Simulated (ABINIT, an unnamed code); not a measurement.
**InS (Pnnm): one start, several treatments of the self-energy**

How much does the gap of InS (Pnnm) depend on the approximation to the self-energy?

Main program and level: ABINIT 10.8.3; LDA and many-body steps on it, plane waves.

Report form: the programs' logs are mostly left out.

The database entry behind the starting cell differs from later determinations by our own check (old, unrefined inner coordinates), so it need not match the best structure at ambient conditions.

## Step 1: The starting structure

Symmetry: Pnnm, No. 58, orthorhombic system. Conventional cell: a = 4.443 Å, b = 10.642 Å, c = 3.940 Å, α = 90.00°, β = 90.00°, γ = 90.00°. Nearest to In lie 3 S at 2.56 to 2.58 Å and 1 In at 2.80 Å. S has 3 In at 2.56 to 2.58 Å nearest. Farther neighbours and most contacts between anions are not listed.

The cell and positions come from the Crystallography Open Database and are kept as given unless a step says otherwise.

## Step 2: Empty states on the mesh, 4×1×4 mesh, 317 bands

This step: ABINIT 10.8.3; DFT, LDA, plane waves, norm-conserving pseudopotentials.

The sums over transitions need many empty states on a uniform mesh; this step solves for them.

File run.abi:

```
acell 3*1.0 Angstrom
rprim 
  4.443000000000 0.000000000000 0.000000000000
  0.000000000000 10.642000000000 0.000000000000
  0.000000000000 0.000000000000 3.940000000000
ntypat 2
znucl 49 16
natom 8
typat 1 1 1 1 2 2 2 2
xred 
  0.125000000000 0.121000000000 0.000000000000
  0.875000000000 0.879000000000 0.000000000000
  0.625000000000 0.379000000000 0.500000000000
  0.375000000000 0.621000000000 0.500000000000
  0.995000000000 0.355000000000 0.000000000000
  0.005000000000 0.645000000000 0.000000000000
  0.495000000000 0.145000000000 0.500000000000
  0.505000000000 0.855000000000 0.500000000000
pp_dirpath "pseudos"
pseudos "In.upf, S.upf"
ecut 33
ngkpt 4 1 4
nshiftk 1
shiftk 0 0 0
kptopt 1
chksymbreak 0
iscf -2
irdden 1
istwfk *1
nband 317
nbdbuf 28
tolwfr 1e-09
nstep 60
prtvol 0
indata_prefix "in"
outdata_prefix "out"
tmpdata_prefix "tmp"
```

Launch:

```
OMP_NUM_THREADS=1 mpirun -n 4 abinit run.abi > log
```

Wall time 22 min (4 MPI ranks of Intel Xeon Platinum 8375C at 2.90GHz (Ice Lake), shared host); peak memory 0.89 GiB.

This step gave:

| Item | Value |
| --- | --- |
| gap | 1.442 eV |
| k of the valence top | 0.5, 0, 0 |
| k of the conduction bottom | 0, 0, 0 |
| least direct gap | 2.052 eV |
| k points computed | 9 |
| lowest point of the top converged band, above the valence top | 59.3649 eV |

On this mesh the gap is 1.442 eV.

The density comes from a self-consistent run that is not shown.

## Step 3: Screening, 4×1×4 mesh, 150 bands, screening to 114.3 eV

The RPA dielectric matrix is built and inverted for each q.

This step: RPA screening on LDA, plane waves, norm-conserving pseudopotentials.

run.abi, as its differences from that of step 2:

```diff
@@ -26,10 +26,11 @@
 chksymbreak 0
-iscf -2
-irdden 1
 istwfk *1
-nband 317
-nbdbuf 28
-tolwfr 1e-09
-nstep 60
-prtvol 0
+occopt 1
+irdwfk 1
+optdriver 3
+nband 150
+ecuteps 4.2
+inclvkb 2
+awtr 1
+symchi 1
 indata_prefix "in"
```

The job ended after 11 min (4 MPI ranks; peak memory 5.1 GiB).

This step gave:

```yaml
eps_infinity_with_local_fields_on_this_mesh_along_the_program_s_q_direction: 8.430
the_same_without_local_fields: 9.533
plasma_frequency: 28.27 eV
plane_waves_in_the_screening_matrix: 511
```

Local fields lower ε∞ by 12 %. On a Γ-centred mesh this coarse the value itself is usually too large, while a short band sum pulls it down.

## Step 4: G0W0, Godby-Needs plasmon pole

The self-energy is evaluated for the states that the input lists, and the levels follow from it, in one-shot runs by the linearised quasiparticle equation.

This step: G0W0 on LDA, plane waves, norm-conserving pseudopotentials.

run.abi, as its differences from that of step 3:

```diff
@@ -29,8 +29,17 @@
 irdwfk 1
-optdriver 3
+optdriver 4
 nband 150
+gwcalctyp 0
+ecutsigx 33
+symsigma 1
+nkptgw 2
+kptgw 
+  0.5000000000 0.0000000000 0.0000000000
+  0.0000000000 0.0000000000 0.0000000000
+bdgw 
+  53 56
+  53 56
 ecuteps 4.2
-inclvkb 2
-awtr 1
-symchi 1
+irdscr 1
+ppmodel 1
 indata_prefix "in"
```

Wall time 56 s (4 MPI ranks); peak memory 3.9 GiB.

Numbers from this step:

| Item | Value |
| --- | --- |
| G0W0 gap on the points computed | 2.277 eV |
| starting gap on the mesh | 1.442 eV |
| k of the valence top | 0.5, 0, 0 |
| k of the conduction bottom | 0, 0, 0 |
| Z at the valence top | 0.79 |
| Z at the conduction bottom | 0.794 |
| least direct G0W0 gap on the computed points | 2.831 eV |

The gap on the mesh goes from 1.44 eV to 2.28 eV, a correction of +0.83 eV.

## Step 5: G0W0, Hybertsen-Louie plasmon pole

run.abi, as its differences from that of step 4:

```diff
@@ -43,3 +43,3 @@
 irdscr 1
-ppmodel 1
+ppmodel 2
 indata_prefix "in"
```

The job ended after 61 s (4 MPI ranks; peak memory 3.8 GiB).

Numbers from this step:

```yaml
g0w0_gap_on_the_points_computed: 2.246 eV
starting_gap_on_the_mesh: 1.442 eV
k_of_the_valence_top: 0.5, 0, 0
k_of_the_conduction_bottom: 0, 0, 0
z_at_the_valence_top: 0.862
z_at_the_conduction_bottom: 0.862
least_direct_g0w0_gap_on_the_computed_points: 2.882 eV
```

Against G0W0 in ABINIT (4×1×4 mesh, 150 bands, screening to 114.3 eV, Godby-Needs plasmon pole), the gap moves by −0.031 eV.

## Step 6: G0W0, Engel-Farid plasmon pole

run.abi, as its differences from that of step 5:

```diff
@@ -43,3 +43,3 @@
 irdscr 1
-ppmodel 2
+ppmodel 4
 indata_prefix "in"
```

Wall time 58 s (4 MPI ranks); peak memory 3.6 GiB.

Numbers from this step:

| Property | Result |
| --- | --- |
| G0W0 gap on the points computed | 2.294 eV |
| starting gap on the mesh | 1.442 eV |
| k of the valence top | 0.5, 0, 0 |
| k of the conduction bottom | 0, 0, 0 |
| least direct G0W0 gap on the computed points | 2.854 eV |

Against G0W0 in ABINIT (4×1×4 mesh, 150 bands, screening to 114.3 eV, Godby-Needs plasmon pole), the gap moves by +0.017 eV.

## Step 7: One-shot Hartree-Fock

This step: one-shot Hartree-Fock on LDA, plane waves, norm-conserving pseudopotentials.

run.abi, as its differences from that of step 6:

```diff
@@ -30,4 +30,4 @@
 optdriver 4
-nband 150
-gwcalctyp 0
+nband 58
+gwcalctyp 5
 ecutsigx 33
@@ -41,5 +41,4 @@
   53 56
-ecuteps 4.2
-irdscr 1
-ppmodel 4
+ixc_sigma 40
+fftgw 31
 indata_prefix "in"
```

The job ended after 18 s (4 MPI ranks; peak memory 3.1 GiB).

Numbers from this step:

* quasiparticle gap on the points computed: 6.352 eV
* starting gap on the mesh: 1.442 eV
* k of the valence top: 0.5, 0, 0
* k of the conduction bottom: 0, 0, 0
* least direct quasiparticle gap on the computed points: 7.133 eV

Against G0W0 in ABINIT (4×1×4 mesh, 150 bands, screening to 114.3 eV, Godby-Needs plasmon pole), the gap moves by +4.075 eV.

## Step 8: The runs together

Times are wall times on 4 MPI ranks of Intel Xeon Platinum 8375C at 2.90GHz (Ice Lake), shared host, good to a factor of about two. A run's time includes the screening step that it read.

```tsv
run	mesh	bands	screening cutoff (eV)	DFT gap (eV)	gap on the mesh (eV)	direct (eV)	ε∞ used	time
G0W0, Godby-Needs plasmon pole	4×1×4	150	114.3	1.442	2.277	2.831	8.43	12 min
G0W0, Hybertsen-Louie plasmon pole	4×1×4	150	114.3	1.442	2.246	2.882	8.43	12 min
G0W0, Engel-Farid plasmon pole	4×1×4	150	114.3	1.442	2.294	2.854	8.43	12 min
one-shot Hartree-Fock	4×1×4	-	-	1.442	6.352	7.133	-	18 s
```

## Step 9: Summary of results

| Property | Result |
| --- | --- |
| G0W0, Godby-Needs plasmon pole | 2.277 eV |
| G0W0, Hybertsen-Louie plasmon pole | 2.246 eV |
| G0W0, Engel-Farid plasmon pole | 2.294 eV |
| one-shot Hartree-Fock | 6.352 eV |
| known limits | not at the basis limit; no spin-orbit coupling; coarse k mesh |

What this shows: G0W0, Hybertsen-Louie plasmon pole: −0.031 eV against G0W0, Godby-Needs plasmon pole. G0W0, Engel-Farid plasmon pole: +0.017 eV against G0W0, Godby-Needs plasmon pole. One-shot Hartree-Fock: +4.075 eV against G0W0, Godby-Needs plasmon pole. Bare exchange alone opens the gap to 6.35 eV; against G0W0, correlation takes back 4.08 eV. Bands and cutoff are finite, so the gap is not at the basis limit. The miss can reach some tenths of an eV and take either sign; the mesh is an error of its own. In the G0W0 runs levels were corrected at 2 k points alone, so a gap called «on the mesh» is the least over those, and an edge elsewhere would be missed. A denser mesh or path gives a starting gap of 0.55 eV: the GW mesh misses a band edge, so its gaps are not the fundamental one. The 4×1×4 mesh is coarse for this cell, which bears on the long-range parts of exchange and screening. The many-body steps are scalar-relativistic: spin-orbit coupling is not in them.

[Paths, hosts, dates, memory and timing lines, banners, echoed tables and standing remarks are left out of the program output.]

[Logs are printed without paths, hosts, clocks, repeated set-up lines and the standing remarks that a program may print on its own settings, such as how far it seeks lower states.]

[Runs of the session that timed out or met a known fault of the program may be left out.]

[Hosts, paths, dates, database ids (printed as entryN), source tags and the programs' standing remarks are cut or masked in the printed files.]

[G0W0 gaps are taken among the corrected bands and points alone; a level outside them can change the order at an edge.]

[Where the unnamed code stands beside ABINIT at settings called matched, ABINIT's density can come from a denser mesh and the files from another edition; pairs whose starting gaps differed by over 0.03 eV were left out, so agreement reads better than it is.]
